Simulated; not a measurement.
# Bands by layer and vacuum level of the (100) face of LiPb (slab Li3Pb4), part 4 of 5

Wanted: the bands by layer, the work function or ionisation potential, and valence spectra of the (100) face of LiPb (slab Li3Pb4).

DFT, PBEsol, plane-wave PAW, default files, scalar-relativistic (the session's first sound run).

So far, work function, upper face (eV): step 3 (relaxing the atoms, PBEsol) 3.95; step 4 (layer-resolved bands, DOS and potential, PBEsol) 4.01; step 5 (with spin–orbit coupling, PBEsol spin-orbit) 4.10; step 6 (with r²SCAN, r2SCAN) 4.02.

## 7. Constant-energy maps

This step: DFT, PBEsol, plane-wave PAW, default files, scalar-relativistic.

Analysers record intensity over the zone at fixed energy, so the same weights are taken on a square grid of wave vectors.

Input file input.yaml:

```yaml
crystal:
  lattice:
    - [3.5418427564, 0.0, 0.0]
    - [0.0, 3.5418427564, 0.0]
    - [0.0, 0.0, 23.6255282692]
  atoms:
    - { symbol: Pb, position: [1.0, 1.0, 0.714635762] }
    - { symbol: Li, position: [0.5, 0.5, 0.6433276522] }
    - { symbol: Pb, position: [1.0, 1.0, 0.574957959] }
    - { symbol: Li, position: [0.5, 0.5, 0.5] }
    - { symbol: Pb, position: [1.0, 1.0, 0.425042041] }
    - { symbol: Li, position: [0.5, 0.5, 0.3566723478] }
    - { symbol: Pb, position: [1.0, 1.0, 0.285364238] }
kpoints:
  mp_grid: { grid: [10, 10, 1] }
scf:
  occupations: { method: fermi_dirac, width: 0.05 }
  n_extra_bands: 10
hamiltonian:
  xc: pbesol
  pseudopotentials: { kind: paw }
output:
  forces: true
  write_potential: true
  volumetric_format: []
  eigenstates:
    kpoints:
      - [0.379928, 0.379928, 0.0]
      - [0.4316007, 0.379928, 0.0]
      - [0.4832734, 0.379928, 0.0]
      - [-0.465054, 0.379928, 0.0]
      - [-0.4133813, 0.379928, 0.0]
      - [-0.3617086, 0.379928, 0.0]
      # [... 83 more points ...]
      - [0.0, -0.0516727, 0.0]
      - [0.0, 0.0, 0.0]
    e_range: [-3.0, 1.5]
    unfold:
      supercell_matrix: [[1, 0, 0], [0, 1, 0], [0, 0, 1]]
      layers:
        axis: 3
        edges: [0.116056, 0.390857, 0.394507, 0.605493, 0.609142, 0.883943]
```

Started as:

```console
dft run input.yaml --threads 4 --pin off --max-ram 12288MiB --backend cpu --events-out ev --progress --plain --runs-dir out
```

Numbers of over 12 decimals in the logs are rounded to 6 here.

What it wrote:

```text
[...]
Crystal: 7 atoms, lattice volume = 296.374 Å³
Basis set: ecut = 420 eV, 5795 PW (Γ), exchange–correlation on 48×48×320 points (8 copies of the dense FFT grid, shifted against one another)
Bands: 43, of which v1, the nominal top of the filled ones, is band 33 counted from 1 (32 counted from 0)
Symmetry: 16 space group operations
[...]
k-points: 21 of 100
[...]
SCF iter   1: F=—  HF=-47629.683724 eV  |F-HF|=—  |Δ(HF+E_count)|=         —  Δρ=2.45e-3  dr2=3.83e-1  ethr=1.77e-3  ⟨swp⟩=11.3  Hψ=5087  notcnv=0  defer=11
[...]
SCF iter   7: F=-47629.655716 eV  HF=-47629.655716 eV  |F-HF|=2.45e-8  |Δ(HF+E_count)|=   1.49e-7  Δρ=3.01e-6  dr2=4.67e-8  ethr=1.54e-10  ⟨swp⟩=19.3  Hψ=8494  notcnv=0
SCF 1 converged in 7 iterations: F = -47629.655716 eV  dr2 = 4.67e-8
[...]
SCF converged after 7 iterations
Free energy (F): -47629.655716 eV
[...]
Internal energy: -47629.631258 eV  (E = F + TS)
E sigma→0 (E₀):  -47629.643487 eV
Entropy (-TS):   -0.024458 eV (-3.494 meV/atom)
Fermi energy:    2.851612 eV
[...]
--- Forces (eV/Å), atoms counted from 1 ---
  atom   1  Pb     0.00000000     0.00000000     0.06784946
  atom   2  Li     0.00000000     0.00000000     0.01098926
  atom   3  Pb    -0.00000000    -0.00000000    -0.03514231
  atom   4  Li     0.00000000     0.00000000     0.00000000
  atom   5  Pb     0.00000000    -0.00000000     0.03514231
  atom   6  Li     0.00000000     0.00000000    -0.01098926
  atom   7  Pb     0.00000000     0.00000000    -0.06784946
  max |Σ_I F_I| component: 1.39e-17 eV/Å
--- Band table (eV; the first three rows and the last of 21) ---
  k-point 0: bands = [... 29 lower, 2.9681, 4.6407, 5.2103, 5.2103, 5.7765, 5.7765, 6.5066, 6.9961, ... 6 higher]
  k-point 1: bands = [... 29 lower, 3.0793, 4.1442, 4.6413, 4.7835, 5.3469, 5.7023, 5.9096, 6.1371, ... 6 higher]
  k-point 2: bands = [... 29 lower, 2.3622, 2.8563, 3.3890, 3.8175, 4.1274, 5.1342, 5.7459, 6.2973, ... 6 higher]
  k-point 20: bands = [... 29 lower, 0.7617, 0.7617, 1.8972, 1.8972, 2.4647, 2.4647, 2.8137, 4.3505, ... 6 higher]
```

It took 29 s on 4 threads of AMD EPYC 7R43, shared host; peak memory 0.99 GiB; 1.8 min of CPU time.

This step gave:

```
free energy               : -47629.6557 eV
energy at zero smearing   : -47629.6435 eV
smearing term TS          : 0.02446 eV
Fermi energy              : 2.852 eV
work function, upper face : 4.013 eV
work function, lower face : 4.013 eV
```

A(k, E = +0.00 eV), top over kx and ky. Zero: Fermi level; centre [0, 0, 0]; axes [1, 0, 0], [0, 1, 0].

Ten even steps from '_' (0.07 eV⁻¹) to '@' (1.93 eV⁻¹):
```
==::--------..==..______________..==..--------::==
::::--::::--..----..__________..----..--::::--::::
------------__----..__________..----__------------
--::--::----__----..__________..----__----::--::--
--::----::--..==::______________::==..--::----::--
----------==--==..______________..==--==----------
....____..--@@++::______________::++@@--..____....
==------====++::::::==========::::::++====------==
..------::..::::--::::::::::::::--::::..::------..
__......______::::______________::::______......__
______________==::______..______::==______________
______________==::____......____::==______________
______________==::__....::....__::==______________
______________==::____......____::==______________
______________==::______..______::==______________
__......______::::______________::::______......__
..------::..::::--::::::::::::::--::::..::------..
==------====++::::::==========::::::++====------==
....____..--@@++::______________::++@@--..____....
----------==--==..______________..==--==----------
--::----::--..==::______________::==..--::----::--
--::--::----__----..__________..----__----::--::--
------------__----..__________..----__------------
::::--::::--..----..__________..----..--::::--::::
==::--------..==..______________..==..--------::==
```
Columns: kx (Å⁻¹) from -1.1 to 1.1; rows upwards: ky (Å⁻¹) from -1.1 to 1.1.

A(k, E = -0.50 eV), top over kx and ky. Zero: Fermi level; centre [0, 0, 0]; axes [1, 0, 0], [0, 1, 0].

Ten even steps from '_' (0.06 eV⁻¹) to '@' (1.58 eV⁻¹):
```
@@**====####**::..----::::::----..::**####====**@@
********##--==..__..::------::..__..==--##********
==********--==______..::--::..______==--********==
==******##--==______::------::______==--##******==
####**##%%++==..__..----------..__..==++%%##**####
##------++%%**==::==--......--==::==**%%++------##
**========**--**%%**++------++**%%**--**========**
::..____..==**@@==::..........::==@@**==..____..::
..________::%%==....::::..::::....==%%::________..
--..____..==**::..______________..::**==..____..--
--::..::----++..::______________::..++----::..::--
::--::----..--..::______________::..--..----::--::
::--------..--....______________....--..--------::
::--::----..--..::______________::..--..----::--::
--::..::----++..::______________::..++----::..::--
--..____..==**::..______________..::**==..____..--
..________::%%==....::::..::::....==%%::________..
::..____..==**@@==::..........::==@@**==..____..::
**========**--**%%**++------++**%%**--**========**
##------++%%**==::==--......--==::==**%%++------##
####**##%%++==..__..----------..__..==++%%##**####
==******##--==______::------::______==--##******==
==********--==______..::--::..______==--********==
********##--==..__..::------::..__..==--##********
@@**====####**::..----::::::----..::**####====**@@
```
Columns: kx (Å⁻¹) from -1.1 to 1.1; rows upwards: ky (Å⁻¹) from -1.1 to 1.1.

Levels are drawn here with a half width of 0.2 eV, so heights of A(k,E) don't compare between steps with other widths.

In the map at +0.00 eV the intensity peaks 0.78 Å⁻¹ from the map's centre (the map runs past the first zone), and 46 % of the points pass 30 % of that peak; the grid step of 0.09 Å⁻¹ is coarse against sharp contours.

## 8. Spin texture

This step: DFT, PBEsol, plane-wave PAW, default files, with spin-orbit coupling.

Spinor states on a small grid round the zone centre. With an inversion centre and no moments every level is a pair of opposite spins, so no net spin is expected.

Input file input.yaml:

```yaml
crystal:
  lattice:
    - [3.5418427564, 0.0, 0.0]
    - [0.0, 3.5418427564, 0.0]
    - [0.0, 0.0, 23.6255282692]
  atoms:
    - { symbol: Pb, position: [1.0, 1.0, 0.714635762] }
    - { symbol: Li, position: [0.5, 0.5, 0.6433276522] }
    - { symbol: Pb, position: [1.0, 1.0, 0.574957959] }
    - { symbol: Li, position: [0.5, 0.5, 0.5] }
    - { symbol: Pb, position: [1.0, 1.0, 0.425042041] }
    - { symbol: Li, position: [0.5, 0.5, 0.3566723478] }
    - { symbol: Pb, position: [1.0, 1.0, 0.285364238] }
kpoints:
  mp_grid: { grid: [10, 10, 1] }
  band_path:
    path:
      - [-0.1409254, -0.1409254, 0.0]
      - [-0.1056941, -0.1409254, 0.0]
      - [-0.0704627, -0.1409254, 0.0]
      - [-0.0352314, -0.1409254, 0.0]
      - [0.0, -0.1409254, 0.0]
      - [0.0352314, -0.1409254, 0.0]
      # [... 73 more points ...]
      - [0.1056941, 0.1409254, 0.0]
      - [0.1409254, 0.1409254, 0.0]
    npoints: 1
scf:
  occupations: { method: fermi_dirac, width: 0.05 }
  n_extra_bands: 20
hamiltonian:
  xc: pbesol
  pseudopotentials: { kind: paw_fr }
output:
  forces: true
  write_potential: true
  volumetric_format: []
  fatbands: true
magnetization:
  noncollinear: true
  spin_orbit: true
```

What it wrote:

```text
[...]
Crystal: 7 atoms, lattice volume = 296.374 Å³
Basis set: ecut = 420 eV, 5795 PW (Γ), exchange–correlation on 48×48×320 points (8 copies of the dense FFT grid, shifted against one another)
Bands: 85, of which v1, the nominal top of the filled ones, is band 65 counted from 1 (64 counted from 0)
Symmetry: 16 space group operations + 16 with time reversal
[...]
k-points: 21 of 100
Projection manifold: j_resolved (fully-relativistic pseudo-atomic orbitals)
[...]
SCF iter   1: F=—  HF=-47781.735539 eV  |F-HF|=—  |Δ(HF+E_count)|=         —  Δρ=1.13e-2  dr2=5.33e0  dr2_m=0.00e0 (ungated)  ethr=3.10e-3  |M|=0.00e0 ∫|m|=0.00e0 μB  |m|>n=0.0e0 m-floor=0.0e0 τ_xc=0.0e0  β_m=1.00  ⟨swp⟩=9.3  Hψ=10102  notcnv=0  defer=100
[...]
SCF iter   8: F=-47781.080044 eV  HF=-47781.080044 eV  |F-HF|=2.80e-8  |Δ(HF+E_count)|=   3.35e-8  Δρ=4.90e-6  dr2=9.83e-8  dr2_m=0.00e0 (ungated)  ethr=1.54e-10  |M|=0.00e0 ∫|m|=0.00e0 μB  |m|>n=0.0e0 m-floor=0.0e0 τ_xc=0.0e0  ⟨swp⟩=23.9  Hψ=19306  notcnv=0
SCF 1 converged in 8 iterations: F = -47781.080044 eV  dr2 = 9.83e-8
[...]
SCF converged after 8 iterations
Magnetization: |M| = 0.0000 μB,  M = (+0.0000, +0.0000, +0.0000) μB
Absolute magnetization: 0.0000 μB (∫|m|)
  site 0: m = (+0.0000, +0.0000, +0.0000) μB, |m| = 0.0000 μB  (R = 1.25 Å)
  site 1: m = (+0.0000, +0.0000, +0.0000) μB, |m| = 0.0000 μB  (R = 1.23 Å)
  site 2: m = (+0.0000, +0.0000, +0.0000) μB, |m| = 0.0000 μB  (R = 1.23 Å)
  site 3: m = (+0.0000, +0.0000, +0.0000) μB, |m| = 0.0000 μB  (R = 1.27 Å)
  site 4: m = (+0.0000, +0.0000, +0.0000) μB, |m| = 0.0000 μB  (R = 1.23 Å)
  site 5: m = (+0.0000, +0.0000, +0.0000) μB, |m| = 0.0000 μB  (R = 1.23 Å)
  site 6: m = (+0.0000, +0.0000, +0.0000) μB, |m| = 0.0000 μB  (R = 1.25 Å)
Free energy (F): -47781.080044 eV
[...]
Internal energy: -47781.053952 eV  (E = F + TS)
E sigma→0 (E₀):  -47781.066998 eV
Entropy (-TS):   -0.026093 eV (-3.728 meV/atom)
Fermi energy:    2.773378 eV
[...]
--- Forces (eV/Å), atoms counted from 1 ---
  atom   1  Pb    -0.00000000     0.00000000     0.03634529
  atom   2  Li     0.00000000     0.00000000     0.01356886
  atom   3  Pb     0.00000000     0.00000000     0.04421866
  atom   4  Li     0.00000000     0.00000000     0.00000000
  atom   5  Pb     0.00000000    -0.00000000    -0.04421866
  atom   6  Li     0.00000000    -0.00000000    -0.01356886
  atom   7  Pb    -0.00000000     0.00000000    -0.03634529
  max |Σ_I F_I| component: 1.39e-17 eV/Å
--- Band table (eV; the first three rows and the last of 21) ---
  k-point 0: bands = [... 61 lower, 3.8444, 5.1563, 5.1563, 5.1650, 5.1650, 5.6256, 5.6256, 6.1691, ... 16 higher]
  k-point 1: bands = [... 61 lower, 3.5238, 4.4981, 4.4981, 4.8235, 4.8235, 5.4330, 5.4330, 5.4999, ... 16 higher]
  k-point 2: bands = [... 61 lower, 2.4943, 3.4346, 3.4346, 3.7330, 3.7330, 4.0705, 4.0705, 4.8677, ... 16 higher]
  k-point 20: bands = [... 61 lower, 1.1147, 1.1699, 1.1699, 1.3666, 1.3666, 2.3205, 2.3205, 2.9639, ... 16 higher]
```

It took 5.6 min on 4 threads; peak memory 2.8 GiB.

Numbers from this step:

| Quantity | Value |
| --- | --- |
| free energy | -47781.0800 eV |
| energy at zero smearing | -47781.0670 eV |
| smearing term TS | 0.02609 eV |
| Fermi energy | 2.773 eV |
| work function, upper face | 4.103 eV |
| work function, lower face | 4.103 eV |

The spin that the program lists for each member of a degenerate pair is arbitrary, and the pair's sum vanishes, so no texture is drawn.

(Part 4 of 5 ends here.)

[Logs are printed without paths, hosts, clocks, repeated set-up lines and the standing remarks that a program may print on its own settings, such as how far it seeks lower states.]

[Hosts, paths, dates, database ids (printed as entryN), source tags and the programs' standing remarks are cut or masked in the printed files.]

[Maps of the electrostatic potential energy from the program leave out the sawtooth potential of an applied field or a dipole correction, so their vacuum need not be flat; work functions include it.]
